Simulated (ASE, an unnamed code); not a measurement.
# SnP3(010) slab with F (97 atoms): cheaper and dearer calculations compared, part 3 of 3

One fixed geometry of SnP3(010) slab with F (97 atoms) is solved on a ladder of settings. A setting counts as converged where the r.m.s. difference of forces stays under 1 % of the r.m.s. force.

unnamed code; Kohn-Sham DFT, PBE+D3(BJ), PAW (set soft_2), plane waves.

The cell: 24 Sn, 72 P and 1 F. Sampling is at Γ alone, for a cell whose shortest periodic width is 11 Å.

So far. Step 6 (Functional RPBE+D3(BJ)): Forces differ from the reference by 266 meV/Å r.m.s., 43 % of their size. The program warns that the dispersion model switches parameters near this geometry, so part of the change in forces and pressure may be an artefact. Step 7 (Changed: magnetization.spin_polarized = true and …): Forces differ from the reference by 30 meV/Å r.m.s., 4.9 % of their size; the energy by -0.73 meV/atom.

### Step 9. What the reference run shows

With the settings judged, the reference run is read for its physics.

Length of the force by element:

| element | coordination | atoms | mean length of the force (eV/Å) | spread | least | most |
| --- | --- | --- | --- | --- | --- | --- |
| F | all | 1 | 5.67 | 0 | 5.67 | 5.67 |
| P | all | 72 | 0.779 | 0.513 | 0.190 | 3.19 |
| Sn | all | 24 | 0.690 | 0.437 | 0.158 | 1.79 |

Löwdin charges by element (they lack the spilled electrons, 0.060 e an atom on average):

| element | coordination | atoms | mean charge (e) | spread | least | most |
| --- | --- | --- | --- | --- | --- | --- |
| F | all | 1 | -0.409 | 0 | -0.409 | -0.409 |
| P | all | 72 | -0.0243 | 0.0791 | -0.239 | 0.343 |
| Sn | all | 24 | 0.333 | 0.0355 | 0.275 | 0.421 |

By region:

| region | atoms | mean length of the force (eV/Å) |
| --- | --- | --- |
| slab | 96 | 0.757 |
| F adsorbates | 1 | 5.67 |

Density of states as counts of states in windows of 1 eV (from the Fermi level), total and the larger projections:

| from (eV) | to (eV) | total | P p | Sn p | P s | Sn s |
| --- | --- | --- | --- | --- | --- | --- |
| -14 | -13 | 9.9 | 1.7 | 1.0 | 6.8 | 0.3 |
| -13 | -12 | 41.1 | 7.5 | 2.9 | 28.8 | 1.2 |
| -12 | -11 | 6.8 | 1.3 | 0.3 | 5.1 | 0.1 |
| -11 | -10 | 12.2 | 3.0 | 0.6 | 6.3 | 1.6 |
| -10 | -9 | 35.6 | 9.7 | 1.7 | 19.4 | 3.9 |
| -9 | -8 | 26.1 | 7.3 | 1.3 | 11.3 | 5.1 |
| -8 | -7 | 22.1 | 7.6 | 1.3 | 5.3 | 6.3 |
| -7 | -6 | 22.5 | 7.4 | 1.4 | 5.4 | 7.5 |
| -6 | -5 | 31.7 | 20.7 | 4.2 | 4.3 | 1.9 |
| -5 | -4 | 53.6 | 40.4 | 6.1 | 3.3 | 2.8 |
| -4 | -3 | 47.2 | 34.3 | 6.7 | 3.4 | 1.9 |
| -3 | -2 | 50.8 | 37.7 | 6.5 | 4.1 | 1.4 |
| -2 | -1 | 55.5 | 39.5 | 9.4 | 3.7 | 1.6 |
| -1 | 0 | 37.9 | 26.2 | 5.7 | 2.2 | 2.4 |
| 0 | 1 | 31.3 | 15.7 | 8.9 | 2.8 | 2.2 |
| 1 | 2 | 35.1 | 15.9 | 9.6 | 4.2 | 1.4 |
| 2 | 3 | 68.0 | 34.9 | 14.7 | 5.5 | 2.1 |

Between -26 and -14 eV lie 250 more states.

The levels nearest the highest filled one (over half full), pooled over k-points and spins:

| level less the highest filled one (eV) | occupation |
| --- | --- |
| -0.290 | 2 |
| -0.257 | 2 |
| -0.195 | 2 |
| -0.167 | 2 |
| -0.0979 | 2 |
| 0 | 1.83 |
| 0.0498 | 0.98 |
| 0.0958 | 0.184 |
| 0.157 | 0.002 |
| 0.185 | 0 |
| 0.189 | 0 |
| 0.237 | 0 |

Planar average of the electrostatic potential energy along the normal, with the Fermi level as zero, after a running mean with a triangular window 4 Å wide at its base:

| height (Å) | potential energy (eV) |
| --- | --- |
| 0.0 | 4.70 |
| 0.7 | 4.66 |
| 1.6 | 4.61 |
| 2.4 | 4.57 |
| 3.3 | 4.51 |
| 4.0 | 4.47 |
| 4.9 | 4.37 |
| 5.7 | 4.09 |
| 6.6 | 3.08 |
| 7.3 | 1.25 |
| 8.2 | -1.62 |
| 8.9 | -3.52 |
| 9.7 | -4.38 |
| 10.6 | -4.63 |
| 11.3 | -4.68 |
| 12.2 | -4.72 |
| 13.0 | -4.70 |
| 13.9 | -4.66 |
| 14.6 | -4.65 |
| 15.5 | -4.66 |
| 16.2 | -4.63 |
| 17.1 | -4.55 |
| 17.9 | -4.49 |
| 18.8 | -4.01 |
| 19.5 | -2.84 |
| 20.3 | -0.63 |
| 21.2 | 2.40 |
| 21.9 | 4.15 |
| 22.8 | 4.90 |
| 23.5 | 4.98 |
| 24.4 | 4.95 |
| 25.2 | 4.90 |
| 26.1 | 4.85 |
| 26.8 | 4.81 |
| 27.7 | 4.76 |
| 28.5 | 4.71 |

Electrostatic potential energy in the ca plane at fractional y = 0.722, with atoms of P and Sn and F within 0.2 Å of it. With pseudopotentials it is smooth inside the atoms' cores, unlike the true potential.

Ten even steps from '0' (-58 eV) to '9' (6 eV), each cell a mean:
```
99999999851026899999999999999999999999999999
88889999988788999854589999999999999999999999
31158999999998888400058999999999999999999999
10037999999999998631369999999999999999999999
75578999877778999988899999999999999999999999
99988898679977899999999999999999999999999999
99888898679977899999999999999999999999999999
64578999877778999988899999999999999999999999
10037999999998888621268999999999999999999999
42258999999988888500058999999999999999999999
88899999987678899865689999999999999999999999
99999999851015899999888999999999999999999999
99999999861015899998888999999999999999999999
88889999988778899753478999999999999999999999
31148999999988888500048999999999999999999999
20027999999998899742379999999999999999999999
75678999877778999998899999999999999999999999
99988898679977899999999999999999999999999999
99988998679867899999998999999999999999999999
64578999877788999987888999999999999999999999
10037999999998898620156436999999999999999999
42258999999998898610045225999999999999999999
88899999987678999876688889999999999999999999
99999999850015899999999999999999999999999999
```
Columns run along c (16.0 Å, from fractional 0.37 to 0.93 of the cell; values clipped at the 3rd and 97th percentile), rows up along a (14.8 Å). Atoms in or near the plane, at fractional coordinates: P at (0.39, 0.13), P at (0.39, 0.36), P at (0.61, 0.39), P at (0.51, 0.50), P at (0.61, 0.11), P at (0.39, 0.63), P at (0.39, 0.86), Sn at (0.50, 0.75), P at (0.61, 0.88), P at (0.51, 0.00), P at (0.61, 0.61), F at (0.67, 0.11).

Valence density in the ca plane at fractional y = 0.722, with atoms of P and Sn and F within 0.2 Å of it. It is the smooth field of the valence electrons, not physical close to the nuclei.

Ten steps, logarithmic in the rise over the least value, from '0' (0.00 × 1e0 e/Å³) to '9' (9.74 × 1e0 e/Å³), each cell a mean:
```
00000000000013588742100111111123443443111222
00000000000001234322112233321111233332223344
00000000000000011222223434432100112222334323
00000000000000012222234422432101112222233434
00000000000001233433222344432112355432112233
00000000000012443343211122332224799742100111
00000000000012343343211223332224699742100111
00000000000001233333223344432112344332112333
00000000000000011223334422432100112222234434
00000000000000112222233444431100112233334323
00000000000011344432211233321111234433223344
00000000000013589853110111111123442343211223
00000000000013589853110111111123443443211233
00000000000001244432212233321111233433223444
00000000000000112233233434432100112233334323
00000000000000112233234433432101122222223444
00000000000001233433222334432112355432111223
00000000000012343343211122322224799742100011
00000000000012343343211222322224688632100112
00000000000001233333223344432112344322112333
00000000000000012222234422432100112222233433
00000000000000112222223434432100112233334423
00000000000012355432111233321111234433222344
00000000000013699852100011111123432343111122
```
Columns run along c (16.0 Å, from fractional 0.08 to 0.64 of the cell), rows up along a (14.8 Å). Atoms in or near the plane, at fractional coordinates: P at (0.39, 0.13), P at (0.29, 0.25), P at (0.39, 0.36), P at (0.61, 0.39), P at (0.51, 0.50), P at (0.61, 0.11), Sn at (0.28, 0.00), P at (0.39, 0.63), P at (0.29, 0.75), P at (0.39, 0.86), Sn at (0.50, 0.75), P at (0.61, 0.88), P at (0.51, 0.00), P at (0.61, 0.61).

Mean Löwdin charges: F -0.41, P -0.02, Sn +0.33 e (they miss 0.83 % of the electrons, so they add up to more than the cell's charge). Charges this small depend on the projection, at times even in sign. Within 0.4 eV of the Fermi level the largest share is P p (65 % of the projected weight). The potential slopes across the vacuum by 0.058 eV/Å: the slab bears a dipole, and with periodic images along the normal there is no flat vacuum level to read.

### Step 10. Distances and neighbours

Bonds and neighbours are counted at the geometry of the runs.

Normalised to the volume that the atoms fill. g(r), total and by pair (bins of 0.2 Å):

| r (Å) | total | P-P | P-Sn | P-F | Sn-Sn | Sn-F | F-F |
| --- | --- | --- | --- | --- | --- | --- | --- |
| 1.60 | 0.07 | 0.00 | 0.00 | 4.75 | 0.00 | 0.00 | 0.00 |
| 1.80 | 0.00 | 0.00 | 0.00 | 0.00 | 0.00 | 0.00 | 0.00 |
| 2.00 | 0.04 | 0.08 | 0.00 | 0.00 | 0.00 | 0.00 | 0.00 |
| 2.20 | 2.62 | 4.68 | 0.00 | 2.65 | 0.00 | 0.00 | 0.00 |
| 2.40 | 0.07 | 0.06 | 0.00 | 0.00 | 0.00 | 6.70 | 0.00 |
| 2.60 | 1.30 | 0.00 | 3.44 | 1.97 | 0.00 | 0.00 | 0.00 |
| 2.80 | 1.07 | 0.00 | 2.91 | 0.00 | 0.00 | 0.00 | 0.00 |
| 3.00 | 0.84 | 0.00 | 2.28 | 0.00 | 0.00 | 0.00 | 0.00 |
| 3.20 | 0.11 | 0.20 | 0.00 | 0.00 | 0.00 | 0.00 | 0.00 |
| 3.40 | 1.98 | 3.58 | 0.00 | 0.00 | 0.00 | 0.00 | 0.00 |
| 3.60 | 0.81 | 0.03 | 2.11 | 0.95 | 0.00 | 0.00 | 0.00 |
| 3.80 | 1.81 | 0.05 | 4.73 | 1.74 | 0.00 | 2.58 | 0.00 |
| 4.00 | 1.56 | 2.80 | 0.00 | 0.81 | 0.00 | 0.00 | 0.00 |
| 4.20 | 0.93 | 1.65 | 0.00 | 1.42 | 0.00 | 0.00 | 0.00 |
| 4.40 | 0.69 | 0.07 | 1.63 | 0.66 | 0.47 | 2.02 | 0.00 |
| 4.60 | 1.24 | 1.42 | 0.03 | 0.57 | 6.96 | 1.84 | 0.00 |
| 4.80 | 0.54 | 0.86 | 0.00 | 1.08 | 0.84 | 0.00 | 0.00 |
| 5.00 | 0.06 | 0.00 | 0.00 | 1.50 | 0.61 | 0.00 | 0.00 |
| 5.20 | 0.23 | 0.28 | 0.00 | 1.42 | 0.83 | 1.38 | 0.00 |
| 5.40 | 0.54 | 0.67 | 0.00 | 0.00 | 2.86 | 0.00 | 0.00 |
| 5.60 | 1.56 | 1.31 | 1.54 | 0.41 | 4.20 | 1.21 | 0.00 |
| 5.80 | 0.98 | 1.62 | 0.22 | 0.38 | 0.00 | 0.00 | 0.00 |
| 6.00 | 1.42 | 1.91 | 0.96 | 1.02 | 0.00 | 0.00 | 0.00 |
| 6.20 | 1.05 | 0.09 | 2.71 | 0.64 | 0.00 | 0.00 | 0.00 |
| 6.40 | 0.87 | 1.54 | 0.04 | 0.62 | 0.00 | 0.00 | 0.00 |
| 6.60 | 1.13 | 0.20 | 2.73 | 0.58 | 0.00 | 1.73 | 0.00 |
| 6.80 | 0.99 | 0.72 | 1.60 | 0.27 | 0.00 | 0.00 | 0.00 |
| 7.00 | 0.54 | 0.84 | 0.16 | 0.77 | 0.00 | 1.54 | 0.00 |

A closer look about F97, which bears the longest force: 10 atoms, nearest first, numbered in the order of the input, with positions taken from that point.

| atom | x | y | z | distance (Å) | Löwdin charge (e) | Fx | Fy | Fz (eV/Å) |
| --- | --- | --- | --- | --- | --- | --- | --- | --- |
| F97 | 0.00 | 0.00 | 0.00 | 0.00 | -0.41 | 0.81 | 1.73 | 5.34 |
| P33 | 0.00 | 0.00 | -1.64 | 1.64 | 0.34 | -0.44 | -0.69 | -3.08 |
| P96 | -1.70 | -1.17 | -0.72 | 2.19 | 0.06 | -1.72 | -0.73 | -1.87 |
| Sn28 | 1.92 | -1.31 | -0.54 | 2.39 | 0.42 | 1.13 | -1.23 | -0.64 |
| P40 | -0.01 | 2.45 | 0.66 | 2.54 | -0.07 | -0.46 | 1.82 | -0.60 |
| P37 | 0.26 | -3.57 | 0.41 | 3.61 | 0.01 | 0.09 | 0.58 | 0.59 |
| P46 | -0.01 | -1.08 | -3.64 | 3.79 | -0.06 | -0.10 | -0.28 | -0.68 |
| Sn74 | -1.73 | 2.10 | -2.66 | 3.80 | 0.33 | 0.15 | 0.21 | 0.31 |
| P79 | -3.42 | 0.03 | -1.70 | 3.82 | 0.01 | 0.43 | -0.64 | 0.57 |
| P92 | -1.73 | 3.49 | -0.35 | 3.91 | 0.07 | 0.39 | -1.24 | 0.81 |

### Step 11. Results

```
free energy per atom        : -2059.9247 eV/atom
r.m.s. force component      : 0.6172 eV/Å
wall time of the 6 DFT runs : 13 min
```

**Reading.** No finished run tests a higher cutoff or a denser k-mesh on its own, so convergence there is open, and in a cell without a clear gap sampling can be the largest error. Of the numerical variants, cutoff 300 eV (0.96 %) stays within 1 % of the reference. Functional BLYP+D3(BJ) (17 %) and functional RPBE+D3(BJ) (43 %) is in doubt, since the dispersion model switches parameters near this geometry. The change to spin polarised moves the forces by 30 meV/Å r.m.s. (4.9 %). Left aside here: functional BLYP+D3(BJ) (102 meV/Å), functional RPBE+D3(BJ) (266 meV/Å) and magnetization.spin_polarized = true and starting moments = "other" (30 meV/Å).

In the run with spin polarised: the cell holds a total moment of 1.15 μB. In the reference run: 3 levels are partly filled, by over 2 % (at Γ alone): no clear gap opens at this level. Levels of broken or missing bonds inside a gap of the host would look the same.

What to keep in mind: The geometry was built by rule, was displaced at random and isn't relaxed at this level: its force components are 0.62 eV/Å r.m.s. The slab bears a dipole and has periodic images along its normal, so a spurious field crosses the vacuum. The published positions, changed by the recipe (random displacements or longer bonds to H), lie far from the minimum at this level of theory.

Measured cost of this study's runs, whether or not they are used above (unnamed code, Sn24P72F, 97 atoms, k-mesh 1×1×1), all on 8 threads of Intel Xeon Platinum 8488C (Sapphire Rapids), shared host:

| run | level | cutoff | runs | wall time |
| --- | --- | --- | --- | --- |
| SCF and DOS | PBE+D3(BJ) | 420 eV | 1 | 31 s |
| SCF and DOS (altered settings) | PBE+D3(BJ) | 300 eV | 1 | 16 s |
| SCF and DOS | PBE+D3(BJ), spin-polarised | 420 eV | 2 | 2.2 to 9 min each |
| SCF and DOS | BLYP+D3(BJ) | 420 eV | 1 | 28 s |
| SCF and DOS | RPBE+D3(BJ) | 420 eV | 1 | 26 s |

[Logs are printed without paths, hosts, clocks, repeated set-up lines and the standing remarks that a program may print on its own settings, such as how far it seeks lower states.]

[Hosts, paths, dates, database ids (printed as entryN), source tags and the programs' standing remarks are cut or masked in the printed files.]
